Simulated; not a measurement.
# La_Al in AlN (P6_3mc), charge −1, part 2 of 2

How does the lattice of AlN (P6_3mc) respond to La_Al at charge −1, and which states lie at the filling edge? The model is a cell of 72 host atoms with 1 Al taken out and 1 La put in.

Plane-wave PAW DFT, r2SCAN; relaxation and single points of a defect supercell at fixed charge in a uniform background.

So far: The structure; Relaxing the atoms, r2SCAN.

## 3. Single point on the relaxed structure

Level of this step: plane-wave PAW DFT, r2SCAN; single point of a charged defect supercell on the structure relaxed with r2SCAN; PAW set soft_1.

The relaxed structure is kept and the sampling changed to a 2×2×2 shifted mesh. This run also reports how far each state near the gap is spread, and the spin density at the nuclei.

The sampling is now a 2×2×2 shifted mesh.

Input file qm1_M1.point/input.yaml:

```yaml
crystal:
  checkpoint: "../qm1_M1.relax.run"
  host: checkpoint
total_charge: -1
basis:
  ecutwfc: 500
  xc_grid: 2
hamiltonian:
  xc: r2scan
  pseudopotentials: { kind: paw, paw: { folder: soft_1 } }
kpoints:
  mp_grid: { grid: [2, 2, 2], shift: [0.5, 0.5, 0.5] }
magnetization:
  spin_polarized: true
  initial_magnetization: 1
  spin_locking: { lock_magnetization: hard }
scf:
  occupations: { method: fermi_dirac, width: 0.01 }
  max_iter: 80
output:
  forces: true
  eigenvalues: true
  charged_corrections:
    epsilon: [4.49, 4.49, 4.72]
    static_epsilon: [8.15, 8.15, 9.65]
    defect_position: [0.444444, 0.555556, 0.499602]
  eigenstates: { localisation: true }
  populations: true
  efg: {}
  band_densities: [{ bands: [v1, v1] }, { bands: [c1, c1] }]
  write_density: true
  write_potential: true
  volumetric_format: npy
checkpoint:
  read: "../qm1_M1.relax.run"
  write: "../qm1_M1.point.run"
  compress: false
  write_wavefunctions: false
  write_every: 100000
```

Launch:

```console
$ dft run input.yaml --threads 4 --pin off --max-ram 7536MiB --backend cpu --events-out ev --progress --plain --runs-dir out
```

Numbers of over 12 decimals in the logs are rounded to 6 here.

What it wrote:

```text
[...]
crystal.checkpoint: the structure is that of <dir>, a `relax` run, at its step 11: its result, under r2scan at a charge of -1 e; 72 atoms read, 0 with a starting moment; crystal.structure_sha256 for this input is
La: projections on atomic orbitals take those of the free atom [Kr 4d10] 4f0 5s2 5p6 5d1 6s2, of charge +0.00 (hamiltonian.pseudopotentials.projection_atoms); the dataset's partial waves leave at most 1.9e-5 of an orbital's norm unspanned inside its sphere
La: output.efg is read without spin–orbit coupling, which moves field gradients at and beside such atoms by some per cent and up to a factor of two; PAW files take it under magnetization.noncollinear and magnetization.spin_orbit
[...]
Crystal: 72 atoms, lattice volume = 748.907 Å³
Basis set: ecut = 500 eV, 18913 PW (Γ), exchange–correlation on 144×144×150 points (8 copies of the dense FFT grid, shifted against one another)
Bands: 221, of which v1, the nominal top of the filled ones, is band 149 counted from 1 (148 counted from 0)
Symmetry: 1 space group operations
[...]
k-points: 4 of 8 (time reversal used)
[...]
Stability of the state it starts from, as read at its close in the collinear treatment: not read, because the mixer in use, unlike msr1, does not test its closes by its own steps (another_mixer); its run was given moments
Starting moments: Σ|m| = 1 μB on 72 of 72 sites; this step starts from the density that it was given
[...]
SCF iter  11: F=-39133.985587 eV  HF=-39133.985587 eV  |F-HF|=3.64e-11  |Δ(HF+E_count)|=   1.73e-9  Δρ=2.58e-7 (↑2.57e-7 ↓2.58e-7)  dr2=1.27e-9  dr2_τ=1.21e-11  dr2_m=3.26e-11  M=1.000 μB ∫|m|=1.079 μB  ethr=2.16e-12  ⟨swp⟩=6.5  Hψ=7733  notcnv=0
SCF 1 converged in 11 iterations: F = -39133.985587 eV  dr2 = 1.27e-9
[...]
this state was not tested for a lower state beside it, because the mixer in use, unlike msr1, does not test its closes by its own steps (another_mixer; see scf.mixing.algorithm and scf.lower_state_search)
SCF converged after 11 iterations
Magnetization: 1.0000 μB (149.0000 up, 148.0000 down)
Absolute magnetization: 1.0826 μB (∫|ρ↑−ρ↓|, with the PAW one-centre terms)
[...]
Per-site moments (μB) at R_I (Å): [(0.0007442, 0.769161), (0.015674, 0.767913), (0.048910, 0.758967), [... 69 left out ...]
Free energy (F): -39133.985587 eV
[...]
Internal energy: -39133.985587 eV  (E = F + TS)
E sigma→0 (E₀):  -39133.985587 eV
Fermi energy:    12.187324 (↑ 12.218165, ↓ 10.364699) eV
[...]
--- Forces (eV/Å), atoms counted from 1 ---
  atom   1  Al     0.01733584    -0.02293694    -0.03969611
  atom   2  Al    -0.04619137     0.01686977    -0.01369220
  [... 7 atoms left out ...]
  atom  10  Al    -0.04720508     0.01482915    -0.00722930
  atom  11  N      0.05856201    -0.05900546     0.03804654
  [... 14 atoms left out ...]
  atom  26  Al     0.05723047    -0.04701419    -0.06017054
  [... 7 atoms left out ...]
  atom  34  La    -0.00120986     0.09872855    -0.10602067
  atom  35  N     -0.00348889    -0.01957944     0.08132281
  atom  36  N     -0.05954992     0.03153637     0.02219881
  [... 3 atoms left out ...]
  atom  40  N     -0.03267242    -0.00622791     0.05049432
  [... 2 atoms left out ...]
  atom  43  N      0.02444146    -0.06278849     0.02866498
  [... 14 atoms left out ...]
  atom  58  Al    -0.02630544     0.03458015    -0.01462783
  [... 14 atoms left out ...]
  max |Σ_I F_I| component: 9.00e-3 eV/Å
--- PAW observables at the nuclei: V_zz in 10²¹ V/m², potentials from the cell's mean, atoms counted from 1 ---
  [... 2 lines on atoms farther from the defect left out ...]
  atom   2  Al V_zz =    +1.412213   η = 0.2640   by run symmetry: allowed
            electrostatic potential = -1231.762243 V   contact ρ = 10107.963958 e/Å³   contact ρ_s (e/Å³): all electrons +0.418200, valence +0.401643
  [... 14 lines on atoms farther from the defect left out ...]
  atom  10  Al V_zz =    +1.735357   η = 0.1568   by run symmetry: allowed
[...]
atom  11  N  V_zz =    -2.949168   η = 0.1561   by run symmetry: allowed
[...]
atom  26  Al V_zz =    +1.384041   η = 0.2758   by run symmetry: allowed
[...]
atom  34  La V_zz =   -16.901909   η = 0.7311   by run symmetry: allowed
[...]
atom  35  N  V_zz =    -2.937094   η = 0.1797   by run symmetry: allowed
[...]
atom  36  N  V_zz =    +0.405842   η = 0.1986   by run symmetry: allowed
[...]
atom  40  N  V_zz =    -2.792643   η = 0.0027   by run symmetry: allowed
[...]
atom  43  N  V_zz =    -3.174584   η = 0.0148   by run symmetry: allowed
[...]
atom  58  Al V_zz =    +1.754098   η = 0.0699   by run symmetry: allowed
[...]
F Makov-Payne    = n/a  (the rows are of the electrons' constant alone; dft place-levels tells what screens the charge)
[...]
--- Band table (eV; the first three rows and the last of 8) ---
[...]
[... further k-points left out ...]
--- Löwdin populations: 72 sites ---
  site symbol       q [e]    m [muB]
     0     Al      1.8642     0.0044
     1     Al      1.9596     0.1413
  [... 7 atoms left out ...]
     9     Al      1.8764     0.0056
    10      N      5.9383     0.0163
  [... 14 atoms left out ...]
    25     Al      1.9613     0.1436
  [... 7 atoms left out ...]
    33     La     10.6014     0.3458
    34      N      5.9384     0.0172
    35      N      6.0419    -0.0000
  [... 3 atoms left out ...]
    39      N      5.9727    -0.0016
  [... 2 atoms left out ...]
    42      N      5.9797     0.0288
  [... 14 atoms left out ...]
    57     Al      1.8767     0.0059
  [... 14 atoms left out ...]
  spilling = 0.008455 (of n_electrons = 297.000000)
--- Band densities, each state counted as filled ---
  window                                       electrons  max residual (eV)  cut levels
  bands: [v1, v1]                    1.000000 + 1.000000             3.1e-4           0
  bands: [c1, c1]                    1.000000 + 1.000000             3.1e-4           0
```

Elapsed: 3.9 min, on 4 threads of Arm Neoverse V1, shared host; peak memory 4.7 GiB.

Under r2SCAN at a 2×2×2 shifted mesh the largest force component on this structure is 0.11 eV/Å, so it isn't at rest in these settings.

From eigenstates.tsv, first k-point; energies on the run's zero. The participation number counts the atoms that a state is spread over, of 72; bands count from 0.

| spin | band | energy (eV) | occupation | participation | largest share on | share |
| --- | --- | --- | --- | --- | --- | --- |
| down | 142 | 6.977 | 1.00 | 34.6 | N43 | 0.07 |
| down | 143 | 7.048 | 1.00 | 42.1 | N11 | 0.04 |
| down | 144 | 7.495 | 1.00 | 10.4 | N35 | 0.19 |
| down | 145 | 7.588 | 1.00 | 7.3 | N40 | 0.32 |
| down | 146 | 7.998 | 1.00 | 6.2 | N35 | 0.31 |
| down | 147 | 8.077 | 1.00 | 6.4 | N43 | 0.32 |
| down | 148 | 12.850 | 0.00 | 14.6 | La34 | 0.22 |
| down | 149 | 12.998 | 0.00 | 10.2 | La34 | 0.29 |
| down | 150 | 13.128 | 0.00 | 20.7 | La34 | 0.19 |
| down | 151 | 13.227 | 0.00 | 19.1 | La34 | 0.20 |
| down | 152 | 13.303 | 0.00 | 30.5 | La34 | 0.14 |
| up | 143 | 7.036 | 1.00 | 43.1 | N11 | 0.04 |
| up | 144 | 7.458 | 1.00 | 9.8 | N43 | 0.19 |
| up | 145 | 7.570 | 1.00 | 6.6 | N40 | 0.35 |
| up | 146 | 7.967 | 1.00 | 6.2 | N35 | 0.34 |
| up | 147 | 8.026 | 1.00 | 6.9 | N43 | 0.27 |
| up | 148 | 11.721 | 1.00 | 8.5 | La34 | 0.23 |
| up | 149 | 12.802 | 0.00 | 13.3 | La34 | 0.24 |
| up | 150 | 12.987 | 0.00 | 8.3 | La34 | 0.33 |
| up | 151 | 13.137 | 0.00 | 14.3 | La34 | 0.24 |
| up | 152 | 13.254 | 0.00 | 25.3 | La34 | 0.16 |
| up | 153 | 13.287 | 0.00 | 49.8 | La34 | 0.07 |

Under r2SCAN at the first k-point of a 2×2×2 shifted mesh, the highest filled state is spin up, spread over 8 of 72 atoms, and the lowest empty one, 1.08 eV above it, is spin up, spread over 13 of 72 atoms.

Löwdin populations of the atoms near the centre, and their excess over far atoms of the same element, which can also hold differences between inequivalent host sites (the log counts sites from 0):

| atom | distance from the centre (Å) | electrons | excess |
| --- | --- | --- | --- |
| La34 | 0.08 | 10.601 | - |
| N11 | 2.21 | 5.938 | -0.142 |
| N35 | 2.22 | 5.938 | -0.142 |
| N43 | 2.33 | 5.980 | -0.101 |
| N40 | 2.41 | 5.973 | -0.108 |
| Al2 | 3.03 | 1.960 | 0.091 |
| Al26 | 3.03 | 1.961 | 0.093 |
| N36 | 3.07 | 6.042 | -0.038 |

The largest moments in the atoms' spheres: La34 0.12, N3 0.05, N32 0.03, N8 0.03, N43 0.02, Al26 0.02 μB.

Contact couplings A = (2/3) μ0 ge μB gN μN ρs / (2S h), for each element's most abundant magnetic isotope:

| atom | isotope | distance from the centre (Å) | contact spin density (e/Å³) | A (MHz) |
| --- | --- | --- | --- | --- |
| La34 | 139La | 0.08 | 4.68 | 441.6 |
| Al26 | 27Al | 3.03 | 0.439 | 75.8 |
| Al2 | 27Al | 3.03 | 0.418 | 72.2 |
| N3 | 14N | 3.75 | 0.912 | 43.7 |
| Al29 | 27Al | 5.33 | 0.234 | 40.3 |
| Al53 | 27Al | 5.34 | 0.233 | 40.3 |
| Al18 | 27Al | 5.36 | 0.176 | 30.4 |
| N32 | 14N | 3.70 | 0.614 | 29.4 |
| N8 | 14N | 3.69 | 0.604 | 28.9 |
| N43 | 14N | 2.33 | 0.274 | 13.1 |

Spin density in the ac plane at fractional y = 0.556, through the centre, with atoms of Al and N and La within 0.45 Å of it.

Ten even steps from '_' (0.00 e/Å³) to '@' (0.10 e/Å³), each cell a mean:
```
____________________________________________________
____________________________________________________
____________________________________________________
____________________________________________________
____________________________________________________
____________________________________________________
____________________________________________________
____________________________________________________
______________________....__________________________
__________________..--====::________________________
__________________::++%%##==..______________________
__________________::**@@@@==..______________________
____________________::====..________________________
____________________________________________________
____________________________________________________
____________________________________________________
____________________________________________________
____________________________________________________
____________________________________________________
____________________________________________________
____________________________________________________
____________________________________________________
____________________________________________________
____________________________________________________
```
Columns run along a (9.3 Å), rows up along c (10.0 Å). Atoms in or near the plane, at fractional coordinates: Al at (0.11, 0.50), N at (0.11, 0.19), Al at (0.11, 0.00), N at (0.11, 0.69), La at (0.45, 0.51), N at (0.45, 0.19), Al at (0.44, 0.99), N at (0.44, 0.74), Al at (0.78, 0.50), N at (0.78, 0.19), Al at (0.78, 0.00), N at (0.77, 0.69).

Electrostatic potential energy in the ac plane at fractional y = 0.556, through the centre, with atoms of Al and N and La within 0.45 Å of it. With pseudopotentials it is smooth inside the atoms' cores, unlike the true potential.

Ten even steps from '0' (-34 eV) to '9' (11 eV), each cell a mean:
```
76896799967996799867986899
87666899986666899986667999
99889999998889999998889999
99999999999999999999999999
99999988897568988899999888
89778877883005877898689877
86103888883005988872027877
95002899998568999961017989
98436999998888999985359999
98778999875336899998778999
86676799841211589876766899
77997699731751489868996899
76996799841321589867986899
87666899974225899986667999
99889999998778999999889999
99999999999999999999999999
99999988899999988999999888
89779977898679877898789877
85114877884015877883027877
94003888982004988971006999
97336999997448999995248999
98778999998778999997678999
86776799986666899976766899
77997699967996799868996899
```
Columns run along a (9.3 Å; values clipped at the 3rd and 97th percentile), rows up along c (10.0 Å). Atoms in or near the plane, at fractional coordinates: Al at (0.11, 0.50), N at (0.11, 0.19), Al at (0.11, 0.00), N at (0.11, 0.69), La at (0.45, 0.51), N at (0.45, 0.19), Al at (0.44, 0.99), N at (0.44, 0.74), Al at (0.78, 0.50), N at (0.78, 0.19), Al at (0.78, 0.00), N at (0.77, 0.69).

Valence density in the ac plane at fractional y = 0.556, through the centre, with atoms of Al and N and La within 0.45 Å of it. It is the smooth field of the valence electrons, not physical close to the nuclei.

Ten even steps from '_' (0.1 e/Å³) to '@' (3.4 e/Å³), each cell a mean:
```
____________......____________......__________......
____________....______________....____________......
____________________________________________________
______________________....__________________________
__________________..::====::________________________
__..::--::..______::**@@@@==..______..::--::..______
..--##%%++::______..**@@%%==..____..--##%%**::______
..==%%@@**::________::==--..________--%%@@##::______
__::++**--..________......__________..==**==..______
____......________..::--::..__________......________
__________________::========..______________________
________________..--==++++==::______________________
________________..::==++====::________________......
____________..____..::----::..____..__________......
______________________....__________________________
____________________________________________________
____________________________________________________
__..::::..__________::----..________..::::::..______
..==%%%%++..______..++%%%%==..______::**%%##--..____
..++@@@@**..______..**@@@@==..______::##@@%%--..____
__::****--..______..--++++::________..==**++::______
__....::..__________......____________..::..________
____________________________________________________
____________________________________________________
```
Columns run along a (9.3 Å), rows up along c (10.0 Å). Atoms in or near the plane, at fractional coordinates: Al at (0.11, 0.50), N at (0.11, 0.19), Al at (0.11, 0.00), N at (0.11, 0.69), La at (0.45, 0.51), N at (0.45, 0.19), Al at (0.44, 0.99), N at (0.44, 0.74), Al at (0.78, 0.50), N at (0.78, 0.19), Al at (0.78, 0.00), N at (0.77, 0.69).

From the caveats of place-levels on the r2SCAN run of this state at a 2×2×2 shifted mesh, each cut to its opening words:

- charge −1 (1 μB): its displacements don't fall off away from the defect: farther atoms stand 0.032 Å off the host's places
- charge −1 (1 μB): flagged: stability check not made

## 4. Results

```
charge                                                                 : −1
total moment                                                           : 1.00 μB, locked in the input
energy gained in the first finished relaxation of this state as set up : 9.95 eV, from the randomly displaced start
largest displacement from the ideal sites                              : 0.51 Å
neighbours of La34                                                     : N 2.26, N 2.26, N 2.31, N 2.35, Al 3.07, Al 3.07, Al 3.12 Å
move of La34 off its site                                              : 0.09 Å
highest filled state at the first k-point                              : spin up, spread over 8 of 72 atoms
lowest empty state at the first k-point                                : 1.08 eV above it, spin up, spread over 13 of 72 atoms
largest contact hyperfine coupling                                     : 442 MHz (139La, La34)
```

At charge −1 the cell relaxes by 9.95 eV from its start (a figure that depends in part on that start) in its first finished relaxation; after the last one (r2SCAN) atoms stand up to 0.51 Å from the ideal sites; at the first k-point the highest filled state is spread over 8 of 72 atoms and the lowest empty one lies 1.08 eV above it. place-levels (r2SCAN) holds charge −1 at 1 μB, and puts (0/−1) at 5.18 eV above the valence top, with a gap of 4.88 eV. The energy fell by 9.947 eV from the randomly displaced start; against the sites as typed, N40 ends farthest off, by 0.51 Å, once the mean shift is taken out. Against a neutral run at the same places, place-levels reads the difference in charge as narrow (1.33 Å where it is widest against the cell, wide from 1.40 Å); the carrier so read can be that of either run. What this leaves open: r2SCAN makes the gap too small and tends to spread out bound carriers; spin–orbit coupling, which can matter with heavy atoms, is left out; force components of up to 0.11 eV/Å remain in a run at the final settings.

[Logs are printed without paths, hosts, clocks, repeated set-up lines and the standing remarks that a program may print on its own settings, such as how far it seeks lower states.]

[Hosts, paths, dates, database ids (printed as entryN), source tags and the programs' standing remarks are cut or masked in the printed files.]

[A defect's name tells the site on which it was built; relaxed atoms can leave that site.]

[For some hosts the program warned that the k-mesh of the response run may be too coarse for force constants and the static dielectric constant; such warnings are not shown here.]
